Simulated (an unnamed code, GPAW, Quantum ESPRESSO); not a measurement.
# Angle-resolved view of monolayer ZrHBr, part 4 of 6

Aim: the bands that angle-resolved photoemission would see on monolayer ZrHBr, and the vacuum level.

unnamed code, Quantum ESPRESSO 7.5 and GPAW 26.7.0; DFT, LDA, plane-wave PAW, default files, scalar-relativistic (the session's first sound run).

So far. Step 2 (The crystal that the slab is cut from): At the Fermi level the DOS is 1.80 states/eV a cell, and on the broadened curves Zr 4d holds 89 % of the total there. Step 4 (Bands by layer): The largest force component on a free atom is 0.113 eV/Å. The relaxation held a dispersion term that this run leaves out, so the two needn't agree; the term doesn't enter the levels. At the Fermi level the DOS is 2.00 states/eV a cell, and on the broadened curves Zr 4d holds 92 % of the total there.

### Step 7. Projected DOS and spectra

Level of this step: DFT, LDA, plane waves, ultrasoft GBRV pseudopotentials, scalar-relativistic (Quantum ESPRESSO).

projwfc.x splits the states by atom and shell, which the spectra need, since each shell has its own cross section.

Contents of projwfc.in:

```
&projwfc
  prefix = 'pes'
  outdir = './tmp'
  filpdos = 'pes'
  ngauss = 0
  degauss = 0.01102
  DeltaE = 0.05
  Emin = -27.39
  Emax = 14.61
/
```

Started as:

```bash
OMP_NUM_THREADS=1 mpirun -n 8 projwfc.x -in projwfc.in > projwfc.out
```

Log:

```text
[banner, memory and clock lines left out]
Program PROJWFC v.7.5 starts

          URL

     ./tmp/pes.save/

     IMPORTANT: XC functional enforced from input :
     Exchange-correlation= PZ
                           (   1   1   0   0   0   0   0)
     Any further DFT definition will be discarded
     Please, verify this is what you really want

     negative rho (up, down):  1.182E-01 0.000E+00

     Gaussian broadening (read from input): ngauss,degauss=   0    0.011020

     Calling projwave ....
     one sub-group per band group will be used

     linear algebra parallelized on   4 procs

  Problem Sizes
  natomwfc =           36
  nx       =           18
  nbnd     =           28
  nkstot   =           19
  npwx     =          815
  nkb      =           76

     Atomic states used for projection
     (read from pseudopotential files):

     state #   1: atom   1 (Br ), wfc  1 (l=0 m= 1)
     state #   2: atom   1 (Br ), wfc  2 (l=1 m= 1)
     state #   3: atom   1 (Br ), wfc  2 (l=1 m= 2)
     state #   4: atom   1 (Br ), wfc  2 (l=1 m= 3)
     state #   5: atom   2 (Zr ), wfc  1 (l=0 m= 1)
     state #   6: atom   2 (Zr ), wfc  2 (l=1 m= 1)
     state #   7: atom   2 (Zr ), wfc  2 (l=1 m= 2)
     state #   8: atom   2 (Zr ), wfc  2 (l=1 m= 3)
     state #   9: atom   2 (Zr ), wfc  3 (l=2 m= 1)
     state #  10: atom   2 (Zr ), wfc  3 (l=2 m= 2)
     state #  11: atom   2 (Zr ), wfc  3 (l=2 m= 3)
     state #  12: atom   2 (Zr ), wfc  3 (l=2 m= 4)
     state #  13: atom   2 (Zr ), wfc  3 (l=2 m= 5)
     state #  14: atom   2 (Zr ), wfc  4 (l=0 m= 1)
     state #  15: atom   2 (Zr ), wfc  5 (l=1 m= 1)
     state #  16: atom   2 (Zr ), wfc  5 (l=1 m= 2)
     state #  17: atom   2 (Zr ), wfc  5 (l=1 m= 3)
     state #  18: atom   3 (H  ), wfc  1 (l=0 m= 1)
     state #  19: atom   4 (H  ), wfc  1 (l=0 m= 1)
     state #  20: atom   5 (Zr ), wfc  1 (l=0 m= 1)
     state #  21: atom   5 (Zr ), wfc  2 (l=1 m= 1)
     state #  22: atom   5 (Zr ), wfc  2 (l=1 m= 2)
     state #  23: atom   5 (Zr ), wfc  2 (l=1 m= 3)
     state #  24: atom   5 (Zr ), wfc  3 (l=2 m= 1)
     state #  25: atom   5 (Zr ), wfc  3 (l=2 m= 2)
     state #  26: atom   5 (Zr ), wfc  3 (l=2 m= 3)
     state #  27: atom   5 (Zr ), wfc  3 (l=2 m= 4)
     state #  28: atom   5 (Zr ), wfc  3 (l=2 m= 5)
     state #  29: atom   5 (Zr ), wfc  4 (l=0 m= 1)
     state #  30: atom   5 (Zr ), wfc  5 (l=1 m= 1)
     state #  31: atom   5 (Zr ), wfc  5 (l=1 m= 2)
     state #  32: atom   5 (Zr ), wfc  5 (l=1 m= 3)
     state #  33: atom   6 (Br ), wfc  1 (l=0 m= 1)
     state #  34: atom   6 (Br ), wfc  2 (l=1 m= 1)
     state #  35: atom   6 (Br ), wfc  2 (l=1 m= 2)
     state #  36: atom   6 (Br ), wfc  2 (l=1 m= 3)

 k =   0.0000000000  0.0000000000  0.0000000000
==== e(   1) =   -46.82650 eV ====
     psi = 0.464*[#   5]+0.464*[#  20]+0.013*[#  18]+0.013*[#  19]+0.011*[#  14]
          +0.011*[#  29]+0.009*[#  15]+0.009*[#  30]+0.002*[#   2]+0.002*[#  34]

    |psi|^2 = 1.000
==== e(   2) =   -46.79112 eV ====
     psi = 0.463*[#   5]+0.463*[#  20]+0.026*[#  15]+0.026*[#  30]+0.006*[#   9]
          +0.006*[#  24]+0.003*[#   2]+0.003*[#  34]+0.002*[#  18]+0.002*[#  19]

    |psi|^2 = 1.000
==== e(   3) =   -25.27616 eV ====
     psi = 0.470*[#   6]+0.470*[#  21]+0.013*[#  15]+0.013*[#  30]+0.010*[#  18]
          +0.010*[#  19]+0.003*[#   2]+0.003*[#  34]+0.003*[#   1]+0.003*[#  33]

    |psi|^2 = 1.000
==== e(   4) =   -24.96882 eV ====
     psi = 0.487*[#   6]+0.487*[#  21]+0.005*[#  14]+0.005*[#  29]+0.004*[#   1]
          +0.004*[#  33]+0.002*[#   2]+0.002*[#  34]
    |psi|^2 = 1.000
==== e(   5) =   -24.69676 eV ====
     psi = 0.244*[#   7]+0.244*[#   8]+0.244*[#  22]+0.244*[#  23]+0.005*[#  16]
          +0.005*[#  17]+0.005*[#  31]+0.005*[#  32]
    |psi|^2 = 1.000
==== e(   6) =   -24.69676 eV ====
     psi = 0.244*[#   7]+0.244*[#   8]+0.244*[#  22]+0.244*[#  23]+0.005*[#  16]
          +0.005*[#  17]+0.005*[#  31]+0.005*[#  32]
    |psi|^2 = 1.000
==== e(   7) =   -24.65715 eV ====
     psi = 0.243*[#   7]+0.243*[#   8]+0.243*[#  22]+0.243*[#  23]+0.007*[#  16]
          +0.007*[#  17]+0.007*[#  31]+0.007*[#  32]
    |psi|^2 = 1.000
==== e(   8) =   -24.65715 eV ====
     psi = 0.243*[#   7]+0.243*[#   8]+0.243*[#  22]+0.243*[#  23]+0.007*[#  16]
          +0.007*[#  17]+0.007*[#  31]+0.007*[#  32]
    |psi|^2 = 1.000
==== e(   9) =   -14.91107 eV ====
     psi = 0.342*[#   1]+0.342*[#  33]+0.083*[#  14]+0.083*[#  29]+0.058*[#  15]
          +0.058*[#  30]+0.006*[#  18]+0.006*[#  19]+0.006*[#   6]+0.006*[#  21]
          +0.002*[#   9]+0.002*[#  24]+0.002*[#   5]+0.002*[#  20]
    |psi|^2 = 1.000
==== e(  10) =   -14.87406 eV ====
     psi = 0.333*[#   1]+0.333*[#  33]+0.117*[#  15]+0.117*[#  30]+0.036*[#  14]
          +0.036*[#  29]+0.007*[#   6]+0.007*[#  21]+0.004*[#   5]+0.004*[#  20]
          +0.002*[#   9]+0.002*[#  24]
    |psi|^2 = 1.000
==== e(  11) =    -5.83043 eV ====
     psi = 0.142*[#  18]+0.142*[#  19]+0.125*[#  14]+0.125*[#  29]+0.098*[#  15]
          +0.098*[#  30]+0.077*[#   2]+0.077*[#  34]+0.032*[#   5]+0.032*[#  20]
          +0.011*[#   1]+0.011*[#  33]+0.009*[#   6]+0.009*[#  21]+0.004*[#   9]
          +0.004*[#  24]
    |psi|^2 = 0.997
==== e(  12) =    -4.55343 eV ====
     psi = 0.205*[#   2]+0.205*[#  34]+0.134*[#   9]+0.134*[#  24]+0.088*[#  18]
          +0.088*[#  19]+0.049*[#  14]+0.049*[#  29]+0.010*[#   1]+0.010*[#   5]
          +0.010*[#  20]+0.010*[#  33]+0.002*[#   6]+0.002*[#  21]
    |psi|^2 = 0.995
==== e(  13) =    -2.36506 eV ====
     psi = 0.363*[#   2]+0.363*[#  34]+0.061*[#  18]+0.061*[#  19]+0.035*[#   9]
          +0.035*[#  24]+0.018*[#  15]+0.018*[#  30]+0.013*[#   6]+0.013*[#  21]
          +0.006*[#  14]+0.006*[#  29]
    |psi|^2 = 0.995
==== e(  14) =    -1.44815 eV ====
     psi = 0.261*[#   2]+0.261*[#  34]+0.124*[#  18]+0.124*[#  19]+0.109*[#   9]
          +0.109*[#  24]+0.001*[#   6]+0.001*[#  15]+0.001*[#  21]+0.001*[#  30]

    |psi|^2 = 0.995
==== e(  15) =    -1.02977 eV ====
     psi = 0.199*[#   3]+0.199*[#   4]+0.199*[#  35]+0.199*[#  36]+0.035*[#  12]
          +0.035*[#  13]+0.035*[#  27]+0.035*[#  28]+0.013*[#  10]+0.013*[#  11]
          +0.013*[#  25]+0.013*[#  26]+0.001*[#  16]+0.001*[#  17]+0.001*[#  31]
          +0.001*[#  32]
    |psi|^2 = 0.996
==== e(  16) =    -1.02977 eV ====
     psi = 0.199*[#   3]+0.199*[#   4]+0.199*[#  35]+0.199*[#  36]+0.035*[#  12]
          +0.035*[#  13]+0.035*[#  27]+0.035*[#  28]+0.013*[#  10]+0.013*[#  11]
          +0.013*[#  25]+0.013*[#  26]+0.001*[#  16]+0.001*[#  17]+0.001*[#  31]
          +0.001*[#  32]
    |psi|^2 = 0.996
[...]
+0.029*[#  13]+0.029*[#  27]+0.029*[#  28]+0.012*[#  10]+0.012*[#  11]
[...]
+0.002*[#  31]+0.002*[#  32]
[...]
+0.008*[#  18]+0.008*[#  19]+0.004*[#   5]+0.004*[#  20]
[...]
k =   0.0000000000  0.0962250449  0.0000000000
[...]
+0.005*[#  14]+0.005*[#  29]+0.002*[#   2]+0.002*[#  34]
[...]
+0.003*[#  31]+0.003*[#  32]+0.002*[#  18]+0.002*[#  19]
[...]
+0.002*[#   2]+0.002*[#  34]
[...]
+0.005*[#  17]+0.005*[#  31]+0.005*[#  32]
[...]
+0.006*[#  17]+0.006*[#  31]+0.006*[#  32]
[...]
+0.002*[#   9]+0.002*[#  20]+0.002*[#  24]
[...]
+0.002*[#  24]
[...]
+0.001*[#  27]+0.001*[#  28]
[...]
+0.001*[#  12]+0.001*[#  13]+0.001*[#  27]+0.001*[#  28]
[...]
+0.003*[#  30]
[...]
+0.005*[#   9]+0.005*[#  24]+0.003*[#  18]+0.003*[#  19]
[...]
+0.002*[#  32]
[...]
+0.001*[#  32]
[...]
+0.004*[#  16]+0.004*[#  17]+0.004*[#  31]+0.004*[#  32]
[...]
+0.002*[#  32]
[...]
+0.001*[#  14]+0.001*[#  29]
[...]
+0.001*[#  32]
[...]
+0.001*[#  14]+0.001*[#  29]
[...]
+0.001*[#  28]+0.001*[#  18]+0.001*[#  19]
[...]
+0.039*[#  35]+0.039*[#  36]
[...]
+0.002*[#  31]+0.002*[#  32]
[...]
k =   0.0000000000  0.1924500898  0.0000000000
[...]
+0.003*[#  24]+0.003*[#  29]+0.002*[#   2]+0.002*[#  34]
[...]
+0.001*[#   7]+0.001*[#   8]+0.001*[#  22]+0.001*[#  23]
[...]
+0.002*[#  24]+0.001*[#  18]+0.001*[#  19]
[...]
+0.001*[#  16]+0.001*[#  17]+0.001*[#  31]+0.001*[#  32]
[...]
+0.005*[#  17]+0.005*[#  31]+0.005*[#  32]
[...]
+0.006*[#  17]+0.006*[#  31]+0.006*[#  32]
[...]
+0.002*[#  34]+0.001*[#   5]+0.001*[#  20]
[...]
+0.003*[#  29]
[...]
+0.002*[#  31]+0.002*[#  32]+0.002*[#  33]
[...]
+0.003*[#  32]
[...]
+0.002*[#  32]
[...]
+0.002*[#  30]+0.001*[#   5]+0.001*[#  20]
[...]
+0.001*[#  33]
[...]
+0.002*[#  17]+0.002*[#  31]+0.002*[#  32]+0.002*[#  33]
[...]
k =   0.0000000000  0.2886751346  0.0000000000
[...]
+0.001*[#   2]+0.001*[#  34]+0.001*[#   9]+0.001*[#  24]
[...]
+0.001*[#  34]
[...]
+0.003*[#   1]+0.003*[#  33]+0.003*[#   2]+0.003*[#  34]
[...]
+0.002*[#   2]+0.002*[#  34]+0.001*[#   1]+0.001*[#  33]
[...]
+0.004*[#   7]+0.004*[#   8]+0.004*[#  22]+0.004*[#  23]
[...]
k =   0.0000000000  0.3849001795  0.0000000000
[...]
k =   0.0000000000  0.4811252244  0.0000000000
[...]
k =   0.0000000000 -0.5773502693  0.0000000000
[...]
psi = 0.247*[#  12]+0.247*[#  13]+0.247*[#  27]+0.247*[#  28]
[...]
k =   0.0833333333  0.1443375673  0.0000000000
[...]
k =   0.0833333333  0.2405626122  0.0000000000
[...]
+0.003*[#  31]+0.003*[#  32]+0.002*[#  14]+0.002*[#  29]
[...]
+0.003*[#  31]+0.003*[#  32]+0.001*[#   6]+0.001*[#  21]
[...]
+0.003*[#   1]+0.003*[#  33]+0.002*[#  15]+0.002*[#  30]
[...]
+0.001*[#   2]+0.001*[#  34]+0.001*[#  18]+0.001*[#  19]
[...]
k =   0.0833333333  0.3367876571  0.0000000000
[...]
+0.001*[#   2]+0.001*[#  34]
[...]
+0.002*[#   1]+0.002*[#  33]+0.001*[#  18]+0.001*[#  19]
[...]
[... cut ...]
[...]
k =   0.0833333333  0.5292377468  0.0000000000
[...]
+0.001*[#  12]+0.001*[#  13]+0.001*[#  27]+0.001*[#  28]
[...]
+0.002*[#  33]+0.002*[#  34]
[...]
+0.002*[#  35]+0.002*[#  36]
[...]
+0.002*[#  22]+0.002*[#  23]
[...]
+0.002*[#  22]+0.002*[#  23]
[...]
+0.001*[#  29]
[...]
+0.003*[#  25]+0.003*[#  26]
[...]
+0.002*[#  33]
[...]
+0.001*[#  28]
[...]
+0.003*[#   9]+0.003*[#  24]+0.001*[#  15]+0.001*[#  30]
[...]
+0.002*[#  30]
[...]
+0.003*[#  32]+0.002*[#  18]+0.002*[#  19]
[...]
+0.002*[#  19]+0.001*[#  15]+0.001*[#  30]
[...]
+0.002*[#  34]
[...]
+0.007*[#  34]+0.002*[#  15]+0.002*[#  30]
[...]
k =   0.1666666667  0.2886751346  0.0000000000
[...]
+0.003*[#  14]+0.003*[#  29]
[...]
+0.001*[#   2]+0.001*[#  34]
[...]
+0.001*[#  17]+0.001*[#  31]+0.001*[#  32]
[...]
+0.002*[#   1]+0.002*[#  33]+0.001*[#  18]+0.001*[#  19]
[...]
+0.001*[#  36]
[...]
|psi|^2 = 1.000
==== e(   9) =   -14.47352 eV ====
     psi = 0.381*[#   1]+0.381*[#  33]+0.031*[#  15]+0.031*[#  30]+0.021*[#  16]
[...]
+0.002*[#   8]+0.002*[#  22]+0.002*[#  23]
    |psi|^2 = 1.000
==== e(  10) =   -14.46566 eV ====
     psi = 0.377*[#   1]+0.377*[#  33]+0.046*[#  15]+0.046*[#  30]+0.018*[#  16]
[...]
+0.001*[#  22]+0.001*[#  23]+0.001*[#  24]
    |psi|^2 = 1.000
==== e(  11) =    -4.88600 eV ====
     psi = 0.153*[#  18]+0.153*[#  19]+0.070*[#  14]+0.070*[#  29]+0.059*[#   2]
[...]
+0.003*[#  24]
    |psi|^2 = 0.997
==== e(  12) =    -3.87181 eV ====
     psi = 0.182*[#   2]+0.182*[#  34]+0.093*[#  18]+0.093*[#  19]+0.085*[#   9]
[...]
+0.003*[#  33]+0.002*[#   5]+0.002*[#  20]
    |psi|^2 = 0.996
==== e(  13) =    -3.34256 eV ====
     psi = 0.152*[#   3]+0.152*[#   4]+0.152*[#  35]+0.152*[#  36]+0.081*[#   2]
[...]
+0.003*[#  32]
    |psi|^2 = 0.996
==== e(  14) =    -3.10046 eV ====
     psi = 0.166*[#   3]+0.166*[#   4]+0.166*[#  35]+0.166*[#  36]+0.032*[#   2]
[...]
+0.020*[#  15]+0.020*[#  30]+0.010*[#  16]+0.010*[#  17]+0.010*[#  31]
          +0.010*[#  32]+0.008*[#  10]+0.008*[#  11]+0.008*[#  18]+0.008*[#  19]
          +0.008*[#  25]+0.008*[#  26]+0.005*[#  12]+0.005*[#  13]+0.005*[#  27]
          +0.005*[#  28]+0.003*[#   5]+0.003*[#  20]+0.003*[#   6]+0.003*[#  21]

    |psi|^2 = 0.996
==== e(  15) =    -2.39369 eV ====
     psi = 0.209*[#   2]+0.209*[#  34]+0.070*[#   3]+0.070*[#   4]+0.070*[#  35]
          +0.070*[#  36]+0.042*[#  10]+0.042*[#  11]+0.042*[#  25]+0.042*[#  26]
          +0.026*[#  18]+0.026*[#  19]+0.012*[#   9]+0.012*[#  24]+0.009*[#  15]
          +0.009*[#  30]+0.008*[#   1]+0.008*[#  33]+0.005*[#   6]+0.005*[#  21]
          +0.001*[#  12]+0.001*[#  13]+0.001*[#  16]+0.001*[#  17]+0.001*[#  27]
          +0.001*[#  28]+0.001*[#  31]+0.001*[#  32]
    |psi|^2 = 0.997
==== e(  16) =    -2.00796 eV ====
     psi = 0.134*[#   2]+0.134*[#  34]+0.087*[#  18]+0.087*[#  19]+0.062*[#   3]
```

This step gave:

```
share of occupied states in no projected shell : 0.003 of the occupied states in the window
DOS at the Fermi level                         : 1.995 states/eV/cell
```

(Part 4 of 6 ends here.)

[Logs are printed without paths, hosts, clocks, repeated set-up lines and the standing remarks that a program may print on its own settings, such as how far it seeks lower states.]

[Hosts, paths, dates, database ids (printed as entryN), source tags and the programs' standing remarks are cut or masked in the printed files.]

[Maps of the electrostatic potential energy from the unnamed code leave out the sawtooth potential of an applied field or a dipole correction, so their vacuum need not be flat; work functions include it.]
